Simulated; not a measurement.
## The complex V_B-H1 in BP (F-43m) at charge 0

Aim: the structure, spin and electronic states of V_B-H1 in BP (F-43m) with charge 0. The model is a cell of 64 host atoms with 1 B taken out and 1 H put in.

Program: an electronic-structure code. Level of theory: plane-wave PAW DFT, r2SCAN; relaxation and single points of a defect supercell. Results are calculated unless marked as measured.

## 1. Set-up

The cell holds 64 atoms: 31 B, 32 P and 1 H. Cell: a = 9.073 Å, b = 9.073 Å, c = 9.073 Å, α = 90.0°, β = 90.0°, γ = 90.0°. It derives from BP (space group F-43m). Nearest the centre at fractional (0.500, 0.500, 0.500): H64 at 0.53 Å, P8 at 1.96 Å, P46 at 1.96 Å, P31 at 1.96 Å, P53 at 1.96 Å, B57 at 3.21 Å, B58 at 3.21 Å, B59 at 3.21 Å.

Coordinates:

```xyz
64
Lattice="9.0728 0.0000 0.0000 0.0000 0.0000 -9.0728 0.0000 9.0728 0.0000" Properties=species:S:1:pos:R:3 pbc="T T T"
B     0.0000    0.0000    0.0000
B     0.0000    2.2682   -2.2682
B     2.2682    2.2682    0.0000
B     2.2682    0.0000   -2.2682
P     1.1341    3.4023   -1.1341
P     1.1341    1.1341   -3.4023
P     3.4023    1.1341   -1.1341
P     3.4023    3.4023   -3.4023
B     0.0000    4.5364    0.0000
B     0.0000    6.8046   -2.2682
B     2.2682    6.8046    0.0000
B     2.2682    4.5364   -2.2682
P     1.1341    7.9387   -1.1341
P     1.1341    5.6705   -3.4023
P     3.4023    5.6705   -1.1341
P     3.4023    7.9387   -3.4023
B     0.0000    0.0000   -4.5364
B     0.0000    2.2682   -6.8046
B     2.2682    2.2682   -4.5364
B     2.2682    0.0000   -6.8046
P     1.1341    3.4023   -5.6705
P     1.1341    1.1341   -7.9387
P     3.4023    1.1341   -5.6705
P     3.4023    3.4023   -7.9387
B     0.0000    4.5364   -4.5364
B     0.0000    6.8046   -6.8046
B     2.2682    6.8046   -4.5364
B     2.2682    4.5364   -6.8046
P     1.1341    7.9387   -5.6705
P     1.1341    5.6705   -7.9387
P     3.4023    5.6705   -5.6705
P     3.4023    7.9387   -7.9387
B     4.5364    0.0000    0.0000
B     4.5364    2.2682   -2.2682
B     6.8046    2.2682    0.0000
B     6.8046    0.0000   -2.2682
P     5.6705    3.4023   -1.1341
P     5.6705    1.1341   -3.4023
P     7.9387    1.1341   -1.1341
P     7.9387    3.4023   -3.4023
B     4.5364    4.5364    0.0000
B     4.5364    6.8046   -2.2682
B     6.8046    6.8046    0.0000
B     6.8046    4.5364   -2.2682
P     5.6705    7.9387   -1.1341
P     5.6705    5.6705   -3.4023
P     7.9387    5.6705   -1.1341
P     7.9387    7.9387   -3.4023
B     4.5364    0.0000   -4.5364
B     4.5364    2.2682   -6.8046
B     6.8046    2.2682   -4.5364
B     6.8046    0.0000   -6.8046
P     5.6705    3.4023   -5.6705
P     5.6705    1.1341   -7.9387
P     7.9387    1.1341   -5.6705
P     7.9387    3.4023   -7.9387
B     4.5364    6.8046   -6.8046
B     6.8046    6.8046   -4.5364
B     6.8046    4.5364   -6.8046
P     5.6705    7.9387   -5.6705
P     5.6705    5.6705   -7.9387
P     7.9387    5.6705   -5.6705
P     7.9387    7.9387   -7.9387
H     4.2309    4.2309   -4.2309
```

The host's dielectric constants go in as inputs: 9.30 for the electrons alone, 9.45 with the ions, computed on the host (DFPT, PBEsol, on the LDA cell), and a cell off the functional's own equilibrium shifts the ionic part.

The cell's shortest repeat is 9.1 Å.

Spin is on, and the cell's moment is fixed at 2 μB.

## 2. Relaxing the atoms, r2SCAN

Each atom starts 0.05 Å or so off its site in a random direction: a symmetric start keeps its symmetry, and would miss off-centre moves and Jahn–Teller distortions. Forces are taken at the zone centre alone. The moment is locked at 2 μB to get this spin state; other moments, where tried, are runs of their own.

File q0_M2.relax_smeared/input.yaml:

```yaml
crystal:
  lattice:
    - [4.53640391, 0.0, 0.0]
    - [0.0, 0.0, -4.53640391]
    - [0.0, 4.53640391, 0.0]
  atoms:
    - { symbol: B, position: [0.0, 0.0, 0.0] }
    - { symbol: B, position: [0.0, 0.5, 0.5] }
    - { symbol: B, position: [0.5, 0.0, 0.5] }
    - { symbol: B, position: [0.5, 0.5, 0.0] }
    - { symbol: P, position: [0.25, 0.25, 0.75] }
    - { symbol: P, position: [0.25, 0.75, 0.25] }
    - { symbol: P, position: [0.75, 0.25, 0.25] }
    - { symbol: P, position: [0.75, 0.75, 0.75] }
  supercell: [2, 2, 2]
  defects:
    - { vacancy: 56 }
    - { interstitial: { symbol: H, position: [0.466325, 0.466325, 0.466325] } }
basis:
  ecutwfc: 500
  xc_grid: 2
hamiltonian:
  xc: r2scan
kpoints:
  mp_grid: { grid: [1, 1, 1] }
magnetization:
  spin_polarized: true
  initial_magnetization: 2
  spin_locking: { lock_magnetization: hard }
scf:
  occupations: { method: fermi_dirac, width: 0.01 }
  max_iter: 80
output:
  forces: true
  charged_corrections:
    epsilon: 9.3
    static_epsilon: 9.45
    defect_position: [0.5, 0.5, 0.5]
relax:
  f_tol: 0.01
  max_steps: 80
  random_displacement: { amplitude: 0.05, seed: 3310 }
checkpoint:
  write: "../q0_M2.relax_smeared.run"
  compress: false
  write_wavefunctions: true
  write_every: 100000
```

Started as:

```console
$ dft run input.yaml --threads 4 --pin off --max-ram 7536MiB --backend cpu --events-out ev --progress --plain --runs-dir out
```

Numbers of over 12 decimals in the logs are rounded to 6 here.

The program printed:

```text
[... repeated set-up lines and file paths are left out, and long positions are rounded to six places ...]
Warning: This run holds its total moment fixed (magnetization.spin_locking.lock_magnetization: hard) and mixes its density by anderson or broyden (scf.mixing.algorithm, typed or taken by auto). [...]
Engine: dft, aarch64-unknown-linux-gnu
Pseudopotentials: kind: paw
Pseudopotential: B, paw, valence charge 3, recommended cutoff 500 eV (meta_gga), B.paw
Pseudopotential: P, paw, valence charge 5, recommended cutoff 500 eV (meta_gga), P.paw
Pseudopotential: H, paw, valence charge 1, recommended cutoff 500 eV (meta_gga), H.paw
Functional definition: r2SCAN
  parameter k0 = 0.174
  parameter k1 = 0.065
  parameter a1 = 4.9479
  exchange = r2scan_x(k0 = k0, k1 = k1, a1 = a1)
  correlation = r2scan_c
Crystal: 64 atoms, lattice volume = 746.836 Å³
Basis set: ecut = 500 eV, 18949 PW (Γ), exchange–correlation on 144×144×144 points (8 copies of the dense FFT grid, shifted against one another)
Bands: 192, of which v1, the nominal top of the filled ones, is band 127 counted from 1 (126 counted from 0)
Symmetry: 1 space group operations
k-points: 1
Non-local potential: B, projectors of the file, l = 0: 2, l = 1: 2, l = 2: 1
Non-local potential: P, projectors of the file, l = 0: 2, l = 1: 2, l = 2: 2
Non-local potential: H, projectors of the file, l = 0: 2, l = 1: 1
PAW form: soft (Blöchl's): semilocal exchange-correlation on the pseudo side does not see the compensation charge
PAW frozen core: B, regenerated for the run's functional (the file was generated under x = pbe(κ = 0.804, μ = 0.219515), c = pbe(β = 0.066725))
PAW frozen core: P, regenerated for the run's functional (the file was generated under x = pbe(κ = 0.804, μ = 0.219515), c = pbe(β = 0.066725))
PAW one-centre angular grid: B, 302 points (default); XC on 160 Gauss nodes
PAW one-centre angular grid: P, 302 points (default); XC on 160 Gauss nodes
PAW one-centre angular grid: H, 302 points (default); XC on 160 Gauss nodes
Initial density: superposition of atomic densities (chi_scale 0.1, normalization cell)
Starting moments: Σ|m| = 2 μB on 64 of 64 sites
Initial wavefunctions: pseudopotential atomic-orbital guess
Functional: x = r2scan, c = r2scan; τ floored in thin density (d = 2e-4 eV/Å³)
SCF iter   1: F=—  HF=-29194.156802 eV  |F-HF|=—  |Δ(HF+E_count)|=         —  Δρ=4.41e-2 (↑4.40e-2 ↓4.41e-2)  dr2=6.05e1  dr2_τ=1.70e0  dr2_m=1.28e-1  M=2.000 μB ∫|m|=2.013 μB  β_m=1.20  ethr=3.10e-3  ⟨swp⟩=7.0  Hψ=1954  notcnv=0  defer=46
preconditioner: auto → Resta (q_TF=auto, 2.279 Å⁻¹)  ε∞=4.5  [insulator: Δε(μ)=0.598 eV  Ē_g=11.604 eV  σ=0.010 eV  W_gap=1.00  n_scr=146 (ndim 8)  ℏωp=21.7 eV  f_vac=0.000  D(μ)=0.00/eV (n_scr^D=0)  ε∞_Penn≈4.5]
spin=Collinear: Resta preconditioning applied to the charge; magnetization (m = ρ↑ − ρ↓) channel mixes plain (no charge-response kernel on spin).
SCF iter   2: F=—  HF=-29185.729672 eV  |F-HF|=—  |Δ(HF+E_count)|=    8.43e0  Δρ=3.04e-2 (↑3.04e-2 ↓3.04e-2)  dr2=2.74e1  dr2_τ=5.03e-2  dr2_m=2.96e-3  M=2.000 μB ∫|m|=2.219 μB  β_m=1.20  ethr=3.10e-3  ⟨swp⟩=2.5  Hψ=664  notcnv=0  defer=120  κ⁻¹=1.0e0(r=1)
SCF iter   3: F=—  HF=-29181.481252 eV  |F-HF|=—  |Δ(HF+E_count)|=    4.25e0  Δρ=1.07e-2 (↑1.06e-2 ↓1.07e-2)  dr2=3.07e0  dr2_τ=1.17e-2  dr2_m=5.64e-3  M=2.000 μB ∫|m|=2.339 μB  β_m=1.20  ethr=3.10e-3  ⟨swp⟩=2.0  Hψ=528  notcnv=0  defer=120  κ⁻¹=5.7e-2(r=2)
SCF iter   4: F=—  HF=-29181.454702 eV  |F-HF|=—  |Δ(HF+E_count)|=   2.66e-2  Δρ=5.46e-3 (↑5.44e-3 ↓5.46e-3)  dr2=9.39e-1  dr2_τ=2.21e-3  dr2_m=6.65e-4  M=2.000 μB ∫|m|=2.275 μB  β_m=1.20  ethr=1.21e-3  ⟨swp⟩=2.5  Hψ=468  notcnv=0  defer=120  κ⁻¹=7.7e-3(r=3)
SCF iter   5: F=—  HF=-29181.404187 eV  |F-HF|=—  |Δ(HF+E_count)|=   5.05e-2  Δρ=1.24e-3 (↑1.24e-3 ↓1.14e-3)  dr2=2.44e-2  dr2_τ=8.77e-4  dr2_m=2.19e-3  M=2.000 μB ∫|m|=2.222 μB  β_m=1.20  ethr=3.70e-4  ⟨swp⟩=2.5  Hψ=576  notcnv=0  defer=121  κ⁻¹=5.1e-4(r=4)
SCF iter   6: F=—  HF=-29181.414460 eV  |F-HF|=—  |Δ(HF+E_count)|=   1.03e-2  Δρ=8.23e-4 (↑8.16e-4 ↓8.23e-4)  dr2=1.37e-2  dr2_τ=3.77e-4  dr2_m=1.29e-4  M=2.000 μB ∫|m|=2.245 μB  β_m=1.20  ethr=9.60e-6  ⟨swp⟩=3.5  Hψ=618  notcnv=0  defer=121  κ⁻¹=1.1e-4(r=5)
SCF iter   7: F=—  HF=-29181.418053 eV  |F-HF|=—  |Δ(HF+E_count)|=   3.59e-3  Δρ=3.81e-4 (↑3.73e-4 ↓3.81e-4)  dr2=1.77e-3  dr2_τ=7.27e-5  dr2_m=5.42e-5  M=2.000 μB ∫|m|=2.253 μB  β_m=1.20  ethr=5.39e-6  ⟨swp⟩=3.0  Hψ=494  notcnv=0  defer=121  κ⁻¹=3.8e-5(r=6)
SCF iter   8: F=—  HF=-29181.419803 eV  |F-HF|=—  |Δ(HF+E_count)|=   1.75e-3  Δρ=1.99e-4 (↑1.78e-4 ↓1.99e-4)  dr2=6.64e-4  dr2_τ=1.12e-5  dr2_m=1.88e-5  M=2.000 μB ∫|m|=2.253 μB  β_m=1.20  ethr=6.97e-7  ⟨swp⟩=3.0  Hψ=520  notcnv=0  defer=121  κ⁻¹=6.8e-6(r=7)
SCF iter   9: F=—  HF=-29181.420172 eV  |F-HF|=—  |Δ(HF+E_count)|=   3.69e-4  Δρ=4.05e-5 (↑3.89e-5 ↓4.05e-5)  dr2=4.45e-5  dr2_τ=6.52e-7  dr2_m=1.11e-6  M=2.000 μB ∫|m|=2.252 μB  β_m=1.20  ethr=2.61e-7  ⟨swp⟩=2.5  Hψ=509  notcnv=0  defer=121  κ⁻¹=1.3e-6(r=8)
SCF iter  10: F=—  HF=-29181.420184 eV  |F-HF|=—  |Δ(HF+E_count)|=   1.15e-5  Δρ=1.55e-5 (↑1.55e-5 ↓1.46e-5)  dr2=4.41e-6  dr2_τ=2.48e-7  dr2_m=1.26e-7  M=2.000 μB ∫|m|=2.251 μB  β_m=1.20  ethr=1.75e-8  ⟨swp⟩=2.0  Hψ=473  notcnv=0  defer=121  κ⁻¹=3.5e-7(r=8)
SCF iter  11: F=—  HF=-29181.420179 eV  |F-HF|=—  |Δ(HF+E_count)|=   4.84e-6  Δρ=7.70e-6 (↑7.32e-6 ↓7.70e-6)  dr2=1.04e-6  dr2_τ=8.65e-8  dr2_m=1.74e-8  M=2.000 μB ∫|m|=2.250 μB  β_m=1.20  ethr=9.84e-10  ⟨swp⟩=4.5  Hψ=984  notcnv=0  κ⁻¹=6.0e-7(r=8)
SCF iter  12: F=-29181.420177 eV  HF=-29181.420177 eV  |F-HF|=3.70e-7  |Δ(HF+E_count)|=   1.59e-6  Δρ=3.95e-6 (↑3.52e-6 ↓3.95e-6)  dr2=2.53e-7  dr2_τ=2.19e-8  dr2_m=4.96e-9  M=2.000 μB ∫|m|=2.250 μB  ethr=4.09e-10  ⟨swp⟩=3.5  Hψ=857  notcnv=0
SCF 1 converged in 12 iterations: F = -29181.420177 eV  dr2 = 2.53e-7
  greatest PAW one-centre occupation: 0.793 electrons in one spin orbital (limit 2), on the P atom at site 30 (counted from 0), in its partial waves of l = 0
relax step   1: F+E_penalty+E_count = -29181.42017684 eV  Δ(F+E_penalty+E_count) = +0.000e0 eV  max|allowed force component| = 1.808e0 eV/Å  Δτ_max = 0.0000 Å  (12 SCF iters, dr2 threshold 2.50e-6 eV, accepted)
[... the SCF cycles and remarks between the steps are left out from here to the last step ...]
relax step   2: F+E_penalty+E_count = -29182.89257056 eV  Δ(F+E_penalty+E_count) = -1.472e0 eV  max|allowed force component| = 1.144e0 eV/Å  Δτ_max = 0.1949 Å  (7 SCF iters, dr2 threshold 1.00e-4 eV, accepted)
relax step   3: F+E_penalty+E_count = -29183.36185938 eV  Δ(F+E_penalty+E_count) = -4.693e-1 eV  max|allowed force component| = 1.662e-1 eV/Å  Δτ_max = 0.0540 Å  (7 SCF iters, dr2 threshold 8.18e-5 eV, accepted)
relax step   4: F+E_penalty+E_count = -29183.36473102 eV  Δ(F+E_penalty+E_count) = -2.872e-3 eV  max|allowed force component| = 1.509e-2 eV/Å  Δτ_max = 0.0078 Å  (7 SCF iters, dr2 threshold 1.73e-6 eV, accepted)
SCF iter   1: F=—  HF=-29183.364236 eV  |F-HF|=—  |Δ(HF+E_count)|=         —  Δρ=6.57e-5 (↑6.35e-5 ↓6.57e-5)  dr2=7.94e-5  dr2_τ=7.09e-6  dr2_m=8.04e-7  M=2.000 μB ∫|m|=2.266 μB  β_m=1.20  ethr=4.62e-7  ⟨swp⟩=4.0  Hψ=894  notcnv=0  defer=116
SCF iter   2: F=—  HF=-29183.364826 eV  |F-HF|=—  |Δ(HF+E_count)|=   5.89e-4  Δρ=4.70e-5 (↑4.68e-5 ↓4.70e-5)  dr2=4.01e-5  dr2_τ=1.63e-7  dr2_m=3.79e-8  M=2.000 μB ∫|m|=2.266 μB  β_m=1.20  ethr=3.13e-8  ⟨swp⟩=2.0  Hψ=582  notcnv=0  defer=116  κ⁻¹=1.0e0(r=1)
SCF iter   3: F=—  HF=-29183.364825 eV  |F-HF|=—  |Δ(HF+E_count)|=   1.00e-6  Δρ=2.15e-5 (↑2.15e-5 ↓2.13e-5)  dr2=7.55e-6  dr2_τ=3.45e-8  dr2_m=1.95e-8  M=2.000 μB ∫|m|=2.266 μB  β_m=1.20  ethr=1.58e-8  ⟨swp⟩=2.5  Hψ=471  notcnv=0  defer=116  κ⁻¹=1.8e-1(r=2)
SCF iter   4: F=—  HF=-29183.364825 eV  |F-HF|=—  |Δ(HF+E_count)|=   7.05e-7  Δρ=5.77e-6 (↑5.49e-6 ↓5.77e-6)  dr2=8.25e-7  dr2_τ=2.01e-9  dr2_m=9.42e-9  M=2.000 μB ∫|m|=2.266 μB  β_m=1.20  ethr=2.97e-9  ⟨swp⟩=2.0  Hψ=508  notcnv=0  defer=116  κ⁻¹=7.8e-3(r=3)
SCF iter   5: F=—  HF=-29183.364826 eV  |F-HF|=—  |Δ(HF+E_count)|=   1.19e-7  Δρ=2.15e-6 (↑2.15e-6 ↓1.94e-6)  dr2=7.46e-8  dr2_τ=1.12e-9  dr2_m=4.73e-9  M=2.000 μB ∫|m|=2.266 μB  β_m=1.20  ethr=3.94e-11  ⟨swp⟩=3.0  Hψ=1249  notcnv=0  κ⁻¹=1.9e-3(r=4)
SCF iter   6: F=—  HF=-29183.364826 eV  |F-HF|=—  |Δ(HF+E_count)|=   4.25e-8  Δρ=1.10e-6 (↑1.07e-6 ↓1.10e-6)  dr2=2.41e-8  dr2_τ=2.87e-10  dr2_m=8.75e-10  M=2.000 μB ∫|m|=2.266 μB  β_m=1.20  ethr=2.94e-11  ⟨swp⟩=4.0  Hψ=902  notcnv=0  κ⁻¹=6.2e-4(r=5)
SCF iter   7: F=-29183.364826 eV  HF=-29183.364826 eV  |F-HF|=4.34e-9  |Δ(HF+E_count)|=   1.14e-8  Δρ=7.07e-7 (↑6.99e-7 ↓7.07e-7)  dr2=1.14e-8  dr2_τ=8.23e-11  dr2_m=2.07e-11  M=2.000 μB ∫|m|=2.266 μB  ethr=9.48e-12  ⟨swp⟩=4.0  Hψ=900  notcnv=0
SCF 5 converged in 7 iterations: F = -29183.364826 eV  dr2 = 1.14e-8
relax step   5: F+E_penalty+E_count = -29183.36482566 eV  Δ(F+E_penalty+E_count) = -9.464e-5 eV  max|allowed force component| = 1.735e-3 eV/Å  Δτ_max = 0.0038 Å  (7 SCF iters, accepted)
NSCF: frozen V_eff on 1 k-points
the band table was solved once a step of the walk had ended and its energy, with any forces and stress, was formed, with the checks that follow a solve (2200 applications of the Hamiltonian). They found nothing against the state; [...]
iter 1 solved again at ethr=4.50e-12 eV; its pass at ethr=3.10e-3 eV (dr2=1.14e-8 eV) is discarded
SCF iter   1: F=—  HF=-29183.364826 eV  |F-HF|=—  |Δ(HF+E_count)|=         —  Δρ=7.07e-7 (↑6.99e-7 ↓7.07e-7)  dr2=1.14e-8  dr2_τ=8.23e-11  dr2_m=2.09e-11  M=2.000 μB ∫|m|=2.266 μB  β_m=1.20  ethr=4.50e-12  ⟨swp⟩=1.0  Hψ=1068  notcnv=0
SCF iter   2: F=-29183.364826 eV  HF=-29183.364826 eV  |F-HF|=3.31e-9  |Δ(HF+E_count)|=   2.66e-9  Δρ=5.34e-7 (↑5.29e-7 ↓5.34e-7)  dr2=6.23e-9  dr2_τ=4.17e-11  dr2_m=1.74e-12  M=2.000 μB ∫|m|=2.266 μB  ethr=4.50e-12  ⟨swp⟩=2.5  Hψ=646  notcnv=0
SCF 6 converged in 2 iterations: F = -29183.364826 eV  dr2 = 6.23e-9
NSCF: frozen V_eff on 1 k-points
the band table was solved once a step of the walk had ended and its energy, with any forces and stress, was formed, with the checks that follow a solve (1484 applications of the Hamiltonian). They found nothing against the state; [...]
SCF converged after 2 iterations
Stability not checked: this state was not tested for a lower state beside it, because the mixer in use, unlike msr1, does not test its closes by its own steps (another_mixer; see scf.mixing.algorithm and scf.lower_state_search)
Magnetization: 2.0000 μB (128.0000 up, 126.0000 down)
Absolute magnetization: 2.2724 μB (∫|ρ↑−ρ↓|, with the PAW one-centre terms)
Spin contamination: 0.0124 ħ² per cell (⟨S²⟩ above its minimum at these occupations)
Per-site moments (μB) at R_I (Å): [(0.00739653, 0.808855), (0.00434003, 0.808214), (0.00434029, 0.808229), [... 61 left out ...]
Free energy (F): -29183.364826 eV
Harris-Foulkes:  -29183.364826 eV  (|F-HF|=3.31e-9)
Internal energy: -29183.364826 eV  (E = F + TS)
E sigma→0 (E₀):  -29183.364826 eV
Fermi energy:    9.911007 (↑ 10.137630, ↓ 9.721156) eV
--- Per-component energies (eV) ---
  E_band       = 594.960409
  E_kinetic    = 3879.377884
  E_local      = -2234.638446  (includes V_loc(G=0)·N_el)
  E_nonlocal   = 1402.496129
  E_hartree    = 582.428065
  E_xc         = -2895.746708
  E_vxc        = -3435.446348  (∫ρ·V_xc dr)
  E_paw        = -20908.043222  (= ΣΔE_a)
  E_vpaw       = -338.378174  (= ΣTr[D̂ρ^β])
  E_aug_tail   = -0.000486  (compensation charges beyond the density's cutoff)
  E_vtau       = 156.693682  (kinetic-family band-sum trace: ∫τ·v_τ [+ j·A + Jᵃ·Aᵃ] dr)
  E_ewald      = -9005.759388
  E_core_change = -3.478653  (= ΣΔE_core)
  E_smearing   = -0.000000  (= −TS)
  E_closure    = -0.000000  (closes the sum)
  Σ components = -29183.364826   (vs F -29183.364826, Δ=0.00e0)
--- Forces (eV/Å), atoms counted from 1 ---
  atom   1  B      0.00031913    -0.00040790    -0.00064193
  atom   2  B     -0.00016476    -0.00006560    -0.00078671
  [... 5 atoms left out ...]
  atom   8  P     -0.00003486     0.00042354    -0.00052186
  [... 3 atoms left out ...]
  atom  12  B      0.00005543    -0.00106042     0.00081695
  [... 6 atoms left out ...]
  atom  19  B     -0.00030734     0.00035869     0.00001758
  [... 7 atoms left out ...]
  atom  27  B     -0.00042481     0.00084943    -0.00112851
  [... 3 atoms left out ...]
  atom  31  P     -0.00117709     0.00033320    -0.00014331
  [... 10 atoms left out ...]
  atom  42  B      0.00137338     0.00065998    -0.00051727
  [... 1 atom left out ...]
  atom  44  B      0.00007344    -0.00097776     0.00013898
  [... 1 atom left out ...]
  atom  46  P      0.00033121     0.00024243     0.00076709
  [... 6 atoms left out ...]
  atom  53  P     -0.00153304     0.00065393     0.00074200
  [... 10 atoms left out ...]
  atom  64  H     -0.00008564     0.00025930     0.00019993
  max |Σ_I F_I| component: 5.78e-3 eV/Å
--- Band table (eV) ---
  k-point 0 ↑: bands = ["-7.1419", "-5.6810", "-5.6295", "-5.6295", [... 184 left out ...] "16.0929", "16.1765", "16.1767", "16.3031"]
  k-point 0 ↓: bands = ["-7.1122", "-5.6669", "-5.6046", "-5.6045", [... 184 left out ...] "16.1240", "16.2492", "16.2493", "16.3369"]
--- Relaxed structure (5 steps of the walk, 5 accepted, 0 SCFs on fresh bases) ---
  F+E_penalty+E_count = -29183.36482566 eV   max|allowed force component| = 1.735e-3 eV/Å
  atoms:
    - { symbol: B, position: [0.000469, 0.001011, 0.000331] }
    - { symbol: B, position: [-0.000326, 0.250903, 0.250221] }
    [... 5 atoms left out ...]
    - { symbol: P, position: [0.364741, 0.365278, 0.364575] }
    [... 3 atoms left out ...]
    - { symbol: B, position: [0.247403, 0.247960, 0.500001] }
    [... 6 atoms left out ...]
    - { symbol: B, position: [0.247399, 0.500683, 0.247244] }
    [... 7 atoms left out ...]
    - { symbol: B, position: [0.250761, 0.501005, 0.750423] }
    [... 3 atoms left out ...]
    - { symbol: P, position: [0.371534, 0.633461, 0.632755] }
    [... 10 atoms left out ...]
    - { symbol: B, position: [0.500450, 0.251298, 0.750429] }
    [... 1 atom left out ...]
    - { symbol: B, position: [0.750568, 0.251315, 0.500314] }
    [... 1 atom left out ...]
    - { symbol: P, position: [0.632913, 0.372083, 0.632781] }
    [... 6 atoms left out ...]
    - { symbol: P, position: [0.632945, 0.633488, 0.371378] }
    [... 10 atoms left out ...]
    - { symbol: H, position: [0.452665, 0.453191, 0.452429] }
```

Elapsed: 83 s, on 4 threads of Arm Neoverse V2, shared host; peak memory 1.6 GiB.

Relaxation path:

```
step  energy less that of the first step (eV)  largest force component (eV/Å)
   1                                   0.0000                          1.8085
   2                                  -1.4724                          1.1438
   3                                  -1.9417                          0.1662
   4                                  -1.9446                          0.0151
   5                                  -1.9446                          0.0017
```

The atoms that moved most (Å, from the sites as typed, ahead of the random displacement, the mean shift of all atoms taken out):

```
atom      dx      dy      dz  length
 H64  -0.127  -0.128   0.127   0.220
  P8  -0.096  -0.096   0.096   0.166
 P53   0.069  -0.034  -0.069   0.104
 P46   0.069   0.069   0.034   0.103
 P31  -0.034   0.069  -0.069   0.103
 B34  -0.002  -0.027   0.027   0.038
 B19  -0.026  -0.026   0.002   0.037
 B12  -0.026  -0.001   0.026   0.037
```

The largest force component ends at 0.0017 eV/Å, within the tolerance of 0.01 eV/Å. The energy fell by 1.94 eV, counted from the randomly displaced start.

The atoms nearest to the centre after the run:

```
atom  distance (Å)
 H64         0.742
 P46         2.062
 P31         2.068
 P53         2.070
  P8         2.124
 B42         3.202
 B44         3.203
 B27         3.206
 B51         3.207
 B28         3.210
 B50         3.211
 B58         3.234
 B57         3.237
 B12         3.237
 B59         3.239
 B34         3.239
```

Neighbours of the added atoms: H64: P8 1.38, P53 2.43, P46 2.43 Å.

(Continued in part 2 of 2.)

[Logs are printed without paths, hosts, clocks, repeated set-up lines and the standing remarks that a program may print on its own settings, such as how far it seeks lower states.]

[Hosts, paths, dates, database ids (printed as entryN), source tags and the programs' standing remarks are cut or masked in the printed files.]

[A defect's name tells the site on which it was built; relaxed atoms can leave that site.]

[For some hosts the program warned that the k-mesh of the response run may be too coarse for force constants and the static dielectric constant; such warnings are not shown here.]
